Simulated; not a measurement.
# Collinear magnetic orders of hypothetical GdCuN2, part 2 of 2

A self-consistent run ends on one state, which hangs on the start. Several orders of hypothetical GdCuN2 are therefore started and their energies compared.

Plane-wave spin-polarised DFT; first run at PBE with U = 6 eV on Cu d and U = 6 eV on Gd f; each input names its own settings.

So far. Step 4 (Start 1: ferro ++): The run ends ferromagnetic, with moments up to 6.95 μB; some typed moments fell under 0.15 μB.

In doubt: couplings from runs with rigid moments are approximate, which bears on exchange couplings and what follows from them.

### Step 5. Run 2 (antiferro q=(0,0,1/2) +−+−)

Level of this step: PBE with U = 6 eV on Gd f and U = 6 eV on Cu d; plane-wave spin-polarised DFT, collinear, default PAW files, self-consistent single point.

Wavevectors q are in fractions of the reciprocal vectors of the first cell as typed.

Now an order with opposed moments, at the same cutoff and smearing.

The shells start from the occupation matrices of the lowest run so far, in the hope that the orders share one orbital state.

The cell is doubled to 8 atoms to hold this order.

Input file input.yaml:

```yaml
crystal:
  lattice:
    - [3.59824564, 0.0, 0.0]
    - [0.0, 2.13969395, 3.4431405]
    - [0.0, -4.2793879, 6.886281]
  atoms:
    - { symbol: Gd, position: [0.0, 0.03497541, 0.017487705], spin: 7.0 }
    - { symbol: Gd, position: [0.0, 0.03497541, 0.517487705], spin: -7.0 }
    - { symbol: Cu, position: [0.5, 0.3873608, 0.1936804], spin: 1.0 }
    - { symbol: Cu, position: [0.5, 0.3873608, 0.6936804], spin: -1.0 }
    - { symbol: "N", position: [0.5, 0.51309859, 0.424782555] }
    - { symbol: "N", position: [0.5, 0.51309859, 0.924782555] }
    - { symbol: "N", position: [0.5, 0.84956511, 0.256549295] }
    - { symbol: "N", position: [0.5, 0.84956511, 0.756549295] }
magnetization:
  spin_polarized: true
kpoints:
  mp_grid: { grid: [8, 8, 4] }
hamiltonian:
  xc: pbe
  hubbard:
    occupation_matrices:
      a0_more:
        matrix:
          - [0.998, 0.0, 0.0, 0.0, 0.0, 0.0, 0.0]
          - [0.0, 0.998, 0.0, 0.0, 0.0, 0.0, 0.0]
          - [0.0, 0.0, 0.998, 0.0, 0.0, 0.0, 0.0]
          - [0.0, 0.0, 0.0, 0.998, 0.0, 0.0, 0.0]
          - [0.0, 0.0, 0.0, 0.0, 0.998, 0.0, 0.0]
          - [0.0, 0.0, 0.0, 0.0, 0.0, 0.998, 0.0]
          - [0.0, 0.0, 0.0, 0.0, 0.0, 0.0, 0.998]
      a0_less:
        matrix:
          - [0.0036, 0.0, 0.0, -0.0001, 0.0, 0.0, 0.0]
          - [0.0, 0.0061, 0.0, 0.0, 0.0, 0.0002, 0.0]
          - [0.0, 0.0, 0.0029, 0.0, 0.0, 0.0, -0.0017]
          - [-0.0001, 0.0, 0.0, 0.002, 0.0, 0.0, 0.0]
          - [0.0, 0.0, 0.0, 0.0, 0.0147, 0.0, 0.0]
          - [0.0, 0.0002, 0.0, 0.0, 0.0, 0.0045, 0.0]
          - [0.0, 0.0, -0.0017, 0.0, 0.0, 0.0, 0.0076]
      a1_more:
        matrix:
          - [0.9695, 0.0, 0.0, 0.0069, 0.0]
          - [0.0, 0.9878, 0.0, 0.0, 0.0]
          - [0.0, 0.0, 0.9588, 0.0, 0.0]
          - [0.0069, 0.0, 0.0, 0.9681, 0.0]
          - [0.0, 0.0, 0.0, 0.0, 0.9875]
      a1_less:
        matrix:
          - [0.9692, 0.0, 0.0, 0.005, 0.0]
          - [0.0, 0.9871, 0.0, 0.0, 0.0]
          - [0.0, 0.0, 0.9527, 0.0, 0.0]
          - [0.005, 0.0, 0.0, 0.9688, 0.0]
          - [0.0, 0.0, 0.0, 0.0, 0.9864]
    sites:
      - { site: 0, l: f, u_eff: 6.0, starting_ns: [{ spin: up, occupation_matrix: a0_more }, { spin: down, occupation_matrix: a0_less }] }
      - { site: 1, l: f, u_eff: 6.0, starting_ns: [{ spin: up, occupation_matrix: a0_less }, { spin: down, occupation_matrix: a0_more }] }
      - { site: 2, l: d, u_eff: 6.0, starting_ns: [{ spin: up, occupation_matrix: a1_more }, { spin: down, occupation_matrix: a1_less }] }
      - { site: 3, l: d, u_eff: 6.0, starting_ns: [{ spin: up, occupation_matrix: a1_less }, { spin: down, occupation_matrix: a1_more }] }
scf:
  occupations: { method: fermi_dirac, width: 0.02 }
  lower_state_search: "off"
checkpoint:
  write: ground.run
  compress: false
  write_wavefunctions: false
  write_every: 100000
```

The run is started by

```
$ dft run input.yaml --threads 2 --pin off --max-ram 5120MiB --backend cpu --events-out ev --progress --plain --runs-dir out
```

Numbers of over 12 decimals in the logs are rounded to 6 here.

The program printed:

```text
[...]
Crystal: 8 atoms, lattice volume = 106.037 Å³
Basis set: ecut = 420 eV, 2057 PW (Γ)
Bands: 66, of which v1, the nominal top of the filled ones, is band 47 counted from 1 (46 counted from 0)
Symmetry: 2 space group operations
[...]
k-points: 90 of 256 (time reversal used)
[...]
Starting moments: Σ|m| = 16 μB on 4 of 8 sites
Starting magnetic order: antiferromagnet; a translation exchanges its spin sublattices: spin-degenerate at every k-point
[...]
SCF iter   1: F=—  HF=-33451.857180 eV  |F-HF|=—  |Δ(HF+E_count)|=         —  Δρ=9.73e-2 (↑9.73e-2 ↓9.73e-2)  dr2=2.26e1  dr2_m=3.35e0  M=0.000 μB ∫|m|=14.797 μB  β_m=0.30  ethr=3.10e-3  ⟨swp⟩=5.7  Hψ=18764  notcnv=0  defer=207
[...]
SCF iter  16: F=-33448.844652 eV  HF=-33448.844652 eV  |F-HF|=2.08e-8  |Δ(HF+E_count)|=  8.00e-11  Δρ=2.92e-6 (↑2.92e-6 ↓2.92e-6)  dr2=3.41e-8  dr2_m=1.37e-9  M=0.000 μB ∫|m|=14.477 μB  ethr=1.06e-10  ⟨swp⟩=3.5  Hψ=14676  notcnv=0
SCF 1 converged in 16 iterations: F = -33448.844652 eV  dr2 = 3.41e-8
[...]
SCF converged after 16 iterations
Magnetization: 0.0000 μB (47.0000 up, 47.0000 down)
Absolute magnetization: 14.4828 μB (∫|ρ↑−ρ↓|, with the PAW one-centre terms)
[...]
Per-site moments (μB) at R_I (Å): [(6.951271, 1.032760), (-6.951271, 1.032760), (-0.00091055, 0.827947), (0.00091055, 0.827947), (0.031539, 0.593947), (-0.031539, 0.593947), (-0.018082, 0.593947), (0.018082, 0.593947)]
Free energy (F): -33448.844652 eV
[...]
Internal energy: -33448.841715 eV  (E = F + TS)
E sigma→0 (E₀):  -33448.843184 eV
Entropy (-TS):   -0.002937 eV (-0.367 meV/atom)
Fermi energy:    14.502570 eV
[...]
--- Specified on-site occupations, and those of the state reported ---
  electrons in the specified blocks: 33.5266 specified, 33.5453 found
  site 2 (l=d) ↓: largest change of an orbital's occupation 0.0030; electrons 4.8642 specified, 4.8680 found; spectral distance 0.0037
  site 3 (l=d) ↑: largest change of an orbital's occupation 0.0030; electrons 4.8642 specified, 4.8680 found; spectral distance 0.0037
[...]
site 0 (l=f) ↑: largest change of an orbital's occupation 0.0017; electrons 6.9860 specified, 6.9957 found; spectral distance 0.0038
  site 1 (l=f) ↓: largest change of an orbital's occupation 0.0017; electrons 6.9860 specified, 6.9957 found; spectral distance 0.0038
[...]
Occupation matrices written to <dir>
```

The job ended after 67 s (2 threads of Arm Neoverse V1, shared host; peak memory 1.1 GiB; 2.2 min of CPU time).

Site moment by atom:

| atom | site moment (μB) |
| --- | --- |
| Gd1 | 6.95 |
| Gd2 | -6.95 |
| Cu3 | 0.00 |
| Cu4 | 0.00 |
| N5 | 0.03 |
| N6 | -0.03 |
| N7 | -0.02 |
| N8 | 0.02 |

The run ends antiferromagnetic, with moments up to 6.95 μB; some typed moments fell under 0.15 μB, 0.499 meV an atom above the first run in free energy.

### Step 6. Order 3, typed as antiferro q=(0,1/2,1/2) +−−+

The density is converged from the given moments; the state reached depends on that start.

The shells start from the occupation matrices of the lowest run so far, in the hope that the orders share one orbital state.

The cell is doubled to 8 atoms to hold this order.

This run holds the same structure in another cell (b 4.054 → 8.108 Å, c 8.108 → 6.886 Å, α 63.7 → 31.9°).

input.yaml: that of step 5 with these lines changed.

```diff
@@ -3,13 +3,13 @@
     - [3.59824564, 0.0, 0.0]
-    - [0.0, 2.13969395, 3.4431405]
-    - [0.0, -4.2793879, 6.886281]
+    - [0.0, 4.2793879, 6.886281]
+    - [0.0, 0.0, 6.886281]
   atoms:
-    - { symbol: Gd, position: [0.0, 0.03497541, 0.017487705], spin: 7.0 }
-    - { symbol: Gd, position: [0.0, 0.03497541, 0.517487705], spin: -7.0 }
-    - { symbol: Cu, position: [0.5, 0.3873608, 0.1936804], spin: 1.0 }
-    - { symbol: Cu, position: [0.5, 0.3873608, 0.6936804], spin: -1.0 }
-    - { symbol: "N", position: [0.5, 0.51309859, 0.424782555] }
-    - { symbol: "N", position: [0.5, 0.51309859, 0.924782555] }
-    - { symbol: "N", position: [0.5, 0.84956511, 0.256549295] }
-    - { symbol: "N", position: [0.5, 0.84956511, 0.756549295] }
+    - { symbol: Gd, position: [0.0, 0.0, 0.03497541], spin: 7.0 }
+    - { symbol: Gd, position: [0.0, 0.5, 0.03497541], spin: -7.0 }
+    - { symbol: Cu, position: [0.5, 0.0, 0.3873608], spin: -1.0 }
+    - { symbol: Cu, position: [0.5, 0.5, 0.3873608], spin: 1.0 }
+    - { symbol: "N", position: [0.5, 0.83176674, 0.84956511] }
+    - { symbol: "N", position: [0.5, 0.33176674, 0.84956511] }
+    - { symbol: "N", position: [0.5, 0.16823326, 0.51309859] }
+    - { symbol: "N", position: [0.5, 0.66823326, 0.51309859] }
 magnetization:
@@ -17,3 +17,3 @@
 kpoints:
-  mp_grid: { grid: [8, 8, 4] }
+  mp_grid: { grid: [8, 4, 8] }
 hamiltonian:
@@ -57,4 +57,4 @@
       - { site: 1, l: f, u_eff: 6.0, starting_ns: [{ spin: up, occupation_matrix: a0_less }, { spin: down, occupation_matrix: a0_more }] }
-      - { site: 2, l: d, u_eff: 6.0, starting_ns: [{ spin: up, occupation_matrix: a1_more }, { spin: down, occupation_matrix: a1_less }] }
-      - { site: 3, l: d, u_eff: 6.0, starting_ns: [{ spin: up, occupation_matrix: a1_less }, { spin: down, occupation_matrix: a1_more }] }
+      - { site: 2, l: d, u_eff: 6.0, starting_ns: [{ spin: up, occupation_matrix: a1_less }, { spin: down, occupation_matrix: a1_more }] }
+      - { site: 3, l: d, u_eff: 6.0, starting_ns: [{ spin: up, occupation_matrix: a1_more }, { spin: down, occupation_matrix: a1_less }] }
 scf:
```

The program printed:

```text
[...]
Crystal: 8 atoms, lattice volume = 106.037 Å³
Basis set: ecut = 420 eV, 2057 PW (Γ)
Bands: 66, of which v1, the nominal top of the filled ones, is band 47 counted from 1 (46 counted from 0)
Symmetry: 4 space group operations
[...]
k-points: 65 of 256 (time reversal used)
[...]
Starting moments: Σ|m| = 16 μB on 4 of 8 sites
[...]
Free energy (F): -33448.845024 eV
[...]
Internal energy: -33448.841342 eV  (E = F + TS)
E sigma→0 (E₀):  -33448.843183 eV
Entropy (-TS):   -0.003682 eV (-0.460 meV/atom)
Fermi energy:    14.496692 eV
[...]
--- Specified on-site occupations, and those of the state reported ---
  electrons in the specified blocks: 33.5266 specified, 33.5459 found
[...]
Occupation matrices written to <dir>
[key lines of the parts left out:]
SCF converged after 17 iterations
Magnetization: 0.0000 μB (47.0000 up, 47.0000 down)
```

The job ended after 47 s (2 threads; peak memory 0.93 GiB; 92 s of CPU time).

Site moment by atom:

| atom | site moment (μB) |
| --- | --- |
| Gd1 | 6.95 |
| Gd2 | -6.95 |
| Cu3 | -0.01 |
| Cu4 | 0.01 |
| N5 | 0.02 |
| N6 | -0.02 |
| N7 | 0.02 |
| N8 | -0.02 |

The run ends antiferromagnetic, with moments up to 6.95 μB; some typed moments fell under 0.15 μB, 0.453 meV an atom above the first run in free energy.

### Step 7. Start 4: antiferro q=(0,0,1/2) +−−+

A self-consistent run from these starting moments shows which magnetic state they lead to.

The shells start from the occupation matrices of the lowest run so far, in the hope that the orders share one orbital state.

This order needs a doubled cell of 8 atoms.

input.yaml: that of step 6 with these lines changed.

```diff
@@ -3,13 +3,13 @@
     - [3.59824564, 0.0, 0.0]
-    - [0.0, 4.2793879, 6.886281]
-    - [0.0, 0.0, 6.886281]
+    - [0.0, 2.13969395, 3.4431405]
+    - [0.0, -4.2793879, 6.886281]
   atoms:
-    - { symbol: Gd, position: [0.0, 0.0, 0.03497541], spin: 7.0 }
-    - { symbol: Gd, position: [0.0, 0.5, 0.03497541], spin: -7.0 }
-    - { symbol: Cu, position: [0.5, 0.0, 0.3873608], spin: -1.0 }
-    - { symbol: Cu, position: [0.5, 0.5, 0.3873608], spin: 1.0 }
-    - { symbol: "N", position: [0.5, 0.83176674, 0.84956511] }
-    - { symbol: "N", position: [0.5, 0.33176674, 0.84956511] }
-    - { symbol: "N", position: [0.5, 0.16823326, 0.51309859] }
-    - { symbol: "N", position: [0.5, 0.66823326, 0.51309859] }
+    - { symbol: Gd, position: [0.0, 0.03497541, 0.017487705], spin: 7.0 }
+    - { symbol: Gd, position: [0.0, 0.03497541, 0.517487705], spin: -7.0 }
+    - { symbol: Cu, position: [0.5, 0.3873608, 0.1936804], spin: -1.0 }
+    - { symbol: Cu, position: [0.5, 0.3873608, 0.6936804], spin: 1.0 }
+    - { symbol: "N", position: [0.5, 0.51309859, 0.424782555] }
+    - { symbol: "N", position: [0.5, 0.51309859, 0.924782555] }
+    - { symbol: "N", position: [0.5, 0.84956511, 0.256549295] }
+    - { symbol: "N", position: [0.5, 0.84956511, 0.756549295] }
 magnetization:
@@ -17,3 +17,3 @@
 kpoints:
-  mp_grid: { grid: [8, 4, 8] }
+  mp_grid: { grid: [8, 8, 4] }
 hamiltonian:
```

The program printed:

```text
[...]
Crystal: 8 atoms, lattice volume = 106.037 Å³
Basis set: ecut = 420 eV, 2057 PW (Γ)
Bands: 66, of which v1, the nominal top of the filled ones, is band 47 counted from 1 (46 counted from 0)
Symmetry: 2 space group operations
[...]
k-points: 90 of 256 (time reversal used)
[...]
Starting moments: Σ|m| = 16 μB on 4 of 8 sites
[...]
Free energy (F): -33448.844652 eV
[...]
Internal energy: -33448.841716 eV  (E = F + TS)
E sigma→0 (E₀):  -33448.843184 eV
Entropy (-TS):   -0.002937 eV (-0.367 meV/atom)
Fermi energy:    14.502542 eV
[...]
--- Specified on-site occupations, and those of the state reported ---
  electrons in the specified blocks: 33.5266 specified, 33.5453 found
[...]
Occupation matrices written to <dir>
[key lines of the parts left out:]
SCF converged after 16 iterations
Magnetization: 0.0000 μB (47.0000 up, 47.0000 down)
```

It took 65 s on 2 threads; peak memory 1.1 GiB; 2.2 min of CPU time.

The run ends antiferromagnetic, with moments up to 6.95 μB; some typed moments fell under 0.15 μB, 0.499 meV an atom above the first run in free energy.

### Step 8. Ranking

Lowest of the starts tried; no proof of the ground state; magnetic atoms are those with over 0.25 μB in the lowest state with moments; «order kept» is no where a typed moment turned over or fell under 0.15 μB. Ranking, by row:

| typed order | final state | order kept | energy over the lowest (meV an atom) | energy (meV a magnetic atom) | largest moment (μB) | net moment (μB a cell) | atoms |
| --- | --- | --- | --- | --- | --- | --- | --- |
| ferro ++ | ferromagnetic | no | 0 | 0 | 6.952 | 7.066 | 4 |
| antiferro q=(0,1/2,1/2) +--+ | antiferromagnetic | no | 0.453 | 1.811 | 6.952 | 0 | 8 |
| antiferro q=(0,0,1/2) +--+ | antiferromagnetic | no | 0.499 | 1.997 | 6.951 | 0 | 8 |
| antiferro q=(0,0,1/2) +-+- | antiferromagnetic | no | 0.499 | 1.997 | 6.951 | 0 | 8 |

### Step 9. Results

| Item | Value |
| --- | --- |
| lowest state found | ferromagnetic (typed ferro ++) |
| largest site moment in that state | 6.95 μB |
| net moment a cell in that state | 7.07 μB |
| next state | antiferromagnetic, 1.81 meV a magnetic atom higher |

In words: Of the runs that finished, the ferromagnetic state from the start «ferro ++» lies lowest, with moments up to 6.95 μB, 1.8 meV a magnetic atom below the next, an antiferromagnetic state. The two lowest states lie so close that the mesh, the functional or spin–orbit coupling could swap them. A coupling run on the lowest state with moments reads a negative rotation (-1.1 meV a cell at q = (-0.50, 0.10, 0.10) of its cell, a point of a coarse mesh), so another order, collinear or not, may lie lower; for orders in the ranking the self-consistent energies outweigh this reading. These are free energies at a smearing of 0.02 eV. Over both relaxations the volume changed by +6.9 %. The shortest Cu–Cu distance went from 3.65 to 3.60 Å.

**Limits.** Only free energies at a smearing of 0.02 eV are compared; with states at the Fermi level the differences shift at zero width. Only the starts of this study were tried, which is no proof of the ground state: further patterns and wavevectors are not in the ranking. The 4f shell is half filled, so it carries no orbital moment to first order.

[Logs and program files are shortened in this print: banners, set-up blocks, solver, clock and traceback lines can be left out without a mark of their own.]

[Logs are printed without paths, hosts, clocks, repeated set-up lines and the standing remarks that a program may print on its own settings, such as how far it seeks lower states.]

[Hosts, paths, dates, database ids (printed as entryN), source tags and the programs' standing remarks are cut or masked in the printed files.]

[Where a cell is said to come from a database of computed structures, the database is the Materials Project.]
